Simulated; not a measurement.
## Optical spectrum of SiS2 (model structure), level by level

How far do the settings move the optical read-outs of SiS2 (model structure)? The cell was made here by substitution or stacking, whether or not such a phase is known.

Main program and level: unnamed code; DFT, PBE, plane-wave PAW, default files, scalar-relativistic, independent-particle optical response without local fields.

### Step 1. The starting structure

The cell holds 3 atoms: 2 S and 1 Si. Its edges and angles: a = 3.410 Å, b = 3.410 Å, c = 29.222 Å, α = 90.0°, β = 90.0°, γ = 120.0°. All Sn replaced by Si in a single layer of SnS2. Vacuum lies along c. The height across the vacuum is the one that the program set for its solve, not the one typed.

### Step 2. Relaxation

Spectra hang on bond lengths, so the cell is first brought to its minimum.

This step: DFT, PBE, plane-wave PAW, default files, scalar-relativistic, relaxation.

The input, input.yaml:

```yaml
crystal:
  lattice:
    - [3.41042756, 0.0, 0.0]
    - [-1.70521378, 2.95351691, 0.0]
    - [0.0, 0.0, 18.92206428]
  atoms:
    - { symbol: S, position: [0.66666667, 0.33333333, 0.57163787] }
    - { symbol: S, position: [0.33333333, 0.66666667, 0.42836213] }
    - { symbol: Si, position: [0.0, 0.0, 0.49999146] }
  periodic: [true, true, false]
kpoints:
  mp_grid: { grid: [9, 9, 1] }
scf:
  occupations: { method: fermi_dirac, width: 0.05 }
hamiltonian:
  xc: pbe
  pseudopotentials: { kind: paw }
output:
  forces: true
  stress: true
relax:
  f_tol: 0.02
  max_steps: 50
  cell: {}
```

Started as:

```bash
dft run input.yaml --threads 4 --pin off --max-ram 8192MiB --backend cpu --events-out ev --progress --plain --runs-dir out
```

Numbers of over 12 decimals in the logs are rounded to 6 here.

Output:

```text
[...]
F+E_penalty+E_count = -2441.59707984 eV   max|allowed force component| = 1.441e-3 eV/Å   (the final SCF, on the basis selected at the relaxed cell)
  cell:  # Å, volume = 275.7324 Å³
    - [3.300826, 0.0, 0.0]
    - [-1.650413, 2.858599, 0.0]
    - [0.0, 0.0, 29.222146]
  atoms:
    - { symbol: S, position: [0.666667, 0.333333, 0.369049] }
    - { symbol: S, position: [0.333333, 0.666667, 0.278472] }
    - { symbol: Si, position: [0, 0, 0.323761] }
[key lines of the parts left out:]
SCF converged after 6 iterations
Free energy (F): -2441.597080 eV
Fermi energy:    -5.738023 eV
P = ½ c Tr σ = 0.0008 N/m
```

Run time: 3.5 s. Hardware: 4 threads of Intel Xeon Platinum 8559C (Emerald Rapids), shared host; peak memory 0.57 GiB.

With the open boundary the program solves in a cell lengthened to 29.2 Å along the normal; volumes below are of that cell.

The steps of the relaxation:

```
step  energy less that of the first step (eV)  largest force component (eV/Å)  volume (Å³)
   1                                   0.0000                          0.7562       294.35
   2                                  -0.1079                          0.2082       283.43
   3                                  -0.1223                          0.0956       272.35
   4                                  -0.1255                          0.0739       276.09
   5                                  -0.1259                          0.0013       275.73
  6*                                  -0.1257                          0.0014       275.73
```

Relaxation steps marked * repeat the geometry before them on a plane-wave basis chosen anew for their cell, so energy and pressure can jump there.

Forces are held to the 12 operations that the run works with; a distortion that breaks them can't arise in this run.

```
cell as run  before  after  change
      a (Å)   3.410  3.301  -3.2 %
      b (Å)   3.410  3.301  -3.2 %
```

The atoms that moved most (Å, along periodic axes as changes of fractional coordinates times the final cell, across vacuum about the mean position):

| atom | dx | dy | dz | length |
| --- | --- | --- | --- | --- |
| S1 | 0.000 | 0.000 | -0.032 | 0.032 |
| S2 | 0.000 | 0.000 | 0.032 | 0.032 |

The relaxed structure:

```xyz
3
Lattice="3.3008 0.0000 0.0000 -1.6504 2.8586 0.0000 0.0000 0.0000 29.2221" Properties=species:S:1:pos:R:3
S     1.6504    0.9529   10.7844
S     0.0000    1.9057    8.1375
Si    0.0000    0.0000    9.4610
```

The relaxation ends with a largest force component of 0.0014 eV/Å.

### Step 3. Spectrum

With the density converged, the vertical transitions are summed over the zone.

This step: DFT, PBE, plane-wave PAW, default files, scalar-relativistic, independent-particle optical response without local fields.

The input, input.yaml:

```yaml
crystal:
  lattice:
    - [3.3008255035, 0.0, 0.0]
    - [-1.6504127518, 2.8585987395, 0.0]
    - [0.0, 0.0, 17.65]
  atoms:
    - { symbol: S, position: [0.6666666667, 0.3333333333, 0.574982084] }
    - { symbol: S, position: [0.3333333333, 0.6666666667, 0.425017916] }
    - { symbol: Si, position: [0.0, 0.0, 0.5] }
kpoints:
  mp_grid: { grid: [9, 9, 1] }
scf:
  occupations: { method: fixed }
hamiltonian:
  xc: pbe
  pseudopotentials: { kind: paw }
output:
  optics:
    e_range: [0, 12]
    de: 0.05
    sigma: 0.05
    nscf_kmesh: { grid: [18, 18, 1] }
    bands: { spectra_wanted_up_to: 12 }
```

Output:

```text
[...]
Crystal: 3 atoms, lattice volume = 166.541 Å³
Basis set: ecut = 420 eV, 3323 PW (Γ)
Bands: 12, of which v1, the nominal top of the filled ones, is band 8 counted from 1 (7 counted from 0)
[...]
k-points: 12 of 81
[...]
SCF 1 converged in 8 iterations: F = -2441.597129 eV  dr2 = 3.16e-12
[...]
SCF converged after 8 iterations
Free energy (F): -2441.597129 eV
[...]
Fermi energy:    -2.376177 eV
[...]
(head of the table of spectra)
# eps_inf(xx yy zz) = 3.495284 3.495284 2.667476
# eps_inf_bands = all
# eps_inf_summed_bands(xx yy zz) = 3.484974 3.484974 2.656523
# eps_inf_completed(xx yy zz) = 3.495284 3.495284 2.667476
# k_sum = mesh_cells
# eps2_relative_error = 0.0007
# eps_inf_relative_error = 0.0039
# f_sum_n_eff(xx yy zz) = 13.128831 13.128831 13.058686 of n_electrons = 16.000000
# f_sum_n_eff_momentum_only(xx yy zz) = 17.193154 17.193154 17.133916
# n_bands = 31
# n_bands_set_by = photon_energy
# valid_up_to_ev = 15.862817
# evaluated_top_ev = 33.900000
# all_electron_strengths = true
# band_completion = completed
# lanczos_steps = 9
# wanted_up_to_ev = 12.000000
# change_inside_cells = 0.0008 (estimated)
```

Run time: 5.8 s. Hardware: 4 threads; peak memory 0.87 GiB; 21 s of CPU time.

Numbers from this step:

```
static polarisability along x                         : 3.505 Å
onset (0.5 % absorbance, or the direct gap if higher) : 2.412 eV
strongest absorbance peak                             : 5.760 eV
peak absorbance                                       : 33.75 %
least direct gap on the mesh                          : 1.986 eV
bands summed                                          : 31
spectra valid up to                                   : 15.86 eV
program's estimate of the k-sum error in Im epsilon   : 0.07 %
electrons in the f-sum                                : 13.13
```

The absorbance of the free sheet, E ∥ x or y has structure finer than the step of the table below, so its rows give means over 0.5 eV, whole bins alone (the curve runs from 0 to 12 eV). Peaks (eV: height): 4.95: 26.9, 5.75: 33.5, 7.95: 19.1.

The absorbance of the free sheet, E ∥ x or y by photon energy; means over each step:

| photon energy (eV) | absorbance of the free sheet, E ∥ x or y (%) |
| --- | --- |
| 1.5 | 0 |
| 2.0 | 0.0825 |
| 2.5 | 0.841 |
| 3.0 | 1.38 |
| 3.5 | 1.44 |
| 4.0 | 4.31 |
| 4.5 | 13.6 |
| 5.0 | 19.3 |
| 5.5 | 18.0 |
| 6.0 | 25.1 |
| 6.5 | 22.9 |
| 7.0 | 17.9 |
| 7.5 | 17.3 |
| 8.0 | 16.4 |
| 8.5 | 13.5 |
| 9.0 | 11.6 |
| 9.5 | 8.76 |
| 10.0 | 6.64 |
| 10.5 | 4.83 |
| 11.0 | 4.14 |
| 11.5 | 5.05 |

### Step 4. Functional r2SCAN

r2SCAN is a meta-GGA; through the kinetic-energy density it tends to open gaps somewhat over a GGA.

This step: DFT, r2SCAN, plane-wave PAW, default files, scalar-relativistic, independent-particle optical response without local fields.

input.yaml: that of step 3 with these lines changed.

```diff
@@ -14,3 +14,3 @@
 hamiltonian:
-  xc: pbe
+  xc: r2scan
   pseudopotentials: { kind: paw }
```

Output:

```text
[...]
Crystal: 3 atoms, lattice volume = 166.541 Å³
Basis set: ecut = 500 eV, 4181 PW (Γ), exchange–correlation on 100×100×540 points (64 copies of the dense FFT grid, shifted against one another)
Bands: 12, of which v1, the nominal top of the filled ones, is band 8 counted from 1 (7 counted from 0)
[...]
k-points: 12 of 81
[...]
SCF 1 converged in 9 iterations: F = -2452.547726 eV  dr2 = 4.95e-12
[...]
SCF converged after 9 iterations
Free energy (F): -2452.547726 eV
[...]
Fermi energy:    -2.650524 eV
[...]
(head of the table of spectra)
# eps_inf(xx yy zz) = 3.165170 3.165170 2.502062
# eps_inf_bands = all
# eps_inf_summed_bands(xx yy zz) = 3.154008 3.154008 2.490490
# eps_inf_completed(xx yy zz) = 3.165170 3.165170 2.502062
# k_sum = mesh_cells
# eps2_relative_error = 0.0007
# eps_inf_relative_error = 0.0039
# f_sum_n_eff(xx yy zz) = 13.787319 13.787319 13.738742 of n_electrons = 16.000000
# f_sum_n_eff_momentum_only(xx yy zz) = 16.174564 16.174564 16.136775
# n_bands = 30
# n_bands_set_by = photon_energy
# valid_up_to_ev = 16.407803
# evaluated_top_ev = 35.400000
# all_electron_strengths = true
# band_completion = completed
# lanczos_steps = 10
# wanted_up_to_ev = 12.000000
# change_inside_cells = 0.0009 (estimated)
```

Run time: 15 s. Hardware: 4 threads; peak memory 1.2 GiB.

This step gave:

```
static polarisability along x                         : 3.041 Å
onset (0.5 % absorbance, or the direct gap if higher) : 2.815 eV
strongest absorbance peak                             : 6.325 eV
peak absorbance                                       : 33.33 %
least direct gap on the mesh                          : 2.371 eV
bands summed                                          : 30
spectra valid up to                                   : 16.41 eV
electrons in the f-sum                                : 13.79
```

The absorbance of the free sheet has structure finer than the step of the table below, so its rows give means over 0.5 eV, whole bins alone (the curve runs from 0 to 12 eV). Peaks (eV: height): base run 4.95: 26.9, 5.75: 33.5, 7.95: 19.1; functional r2SCAN 5.45: 23.7, 6.35: 32.7.

The runs together. Absorbance of the free sheet against photon energy; means over each step:

```csv
photon energy (eV),base run (%),functional r2SCAN (%)
1.5,0,0
2.0,0.0825,0
2.5,0.841,0.137
3.0,1.38,0.989
3.5,1.44,1.31
4.0,4.31,1.50
4.5,13.6,3.53
5.0,19.3,14.2
5.5,18.0,18.6
6.0,25.1,16.7
6.5,22.9,26.6
7.0,17.9,23.9
7.5,17.3,18.6
8.0,16.4,17.7
8.5,13.5,16.8
9.0,11.6,15.2
9.5,8.76,12.0
10.0,6.64,9.64
10.5,4.83,7.59
11.0,4.14,5.47
11.5,5.05,4.34
```

The static polarisability goes from 3.50 to 3.04 Å, the least direct gap goes from 1.99 to 2.37 eV, the onset goes from 2.41 to 2.81 eV and the strongest peak goes from 5.76 to 6.33 eV, at 2.5 times the base run's time.

### Step 5. Results

```json
{
 "static polarisability along x": "3.50 Å",
 "onset (0.5 % absorbance, or the direct gap if higher)": "2.41 eV",
 "strongest absorbance peak": "5.76 eV",
 "peak absorbance": "33.8 %"
}
```

What this shows: The static polarisability moves in “functional r2SCAN” (-13 %). The absorbance passes 0.5 % only at 2.41 eV, 0.43 eV above the least direct gap: the lowest transitions are weak or forbidden for this polarisation, or few states take part. Excitons and phonon-assisted transitions are missing, and so are local fields; PBE gaps are as a rule too small, which pulls the onset down and the polarisability up. In the base run ε includes the program's bounded estimate of what the bands above those summed add. In the base run the cell is 17.6 Å high, and the in-plane polarisability is (ε − 1) times that height over 4π; a run in another cell uses its own height.

[Logs are printed without paths, hosts, clocks, repeated set-up lines and the standing remarks that a program may print on its own settings, such as how far it seeks lower states.]

[Hosts, paths, dates, database ids (printed as entryN), source tags and the programs' standing remarks are cut or masked in the printed files.]
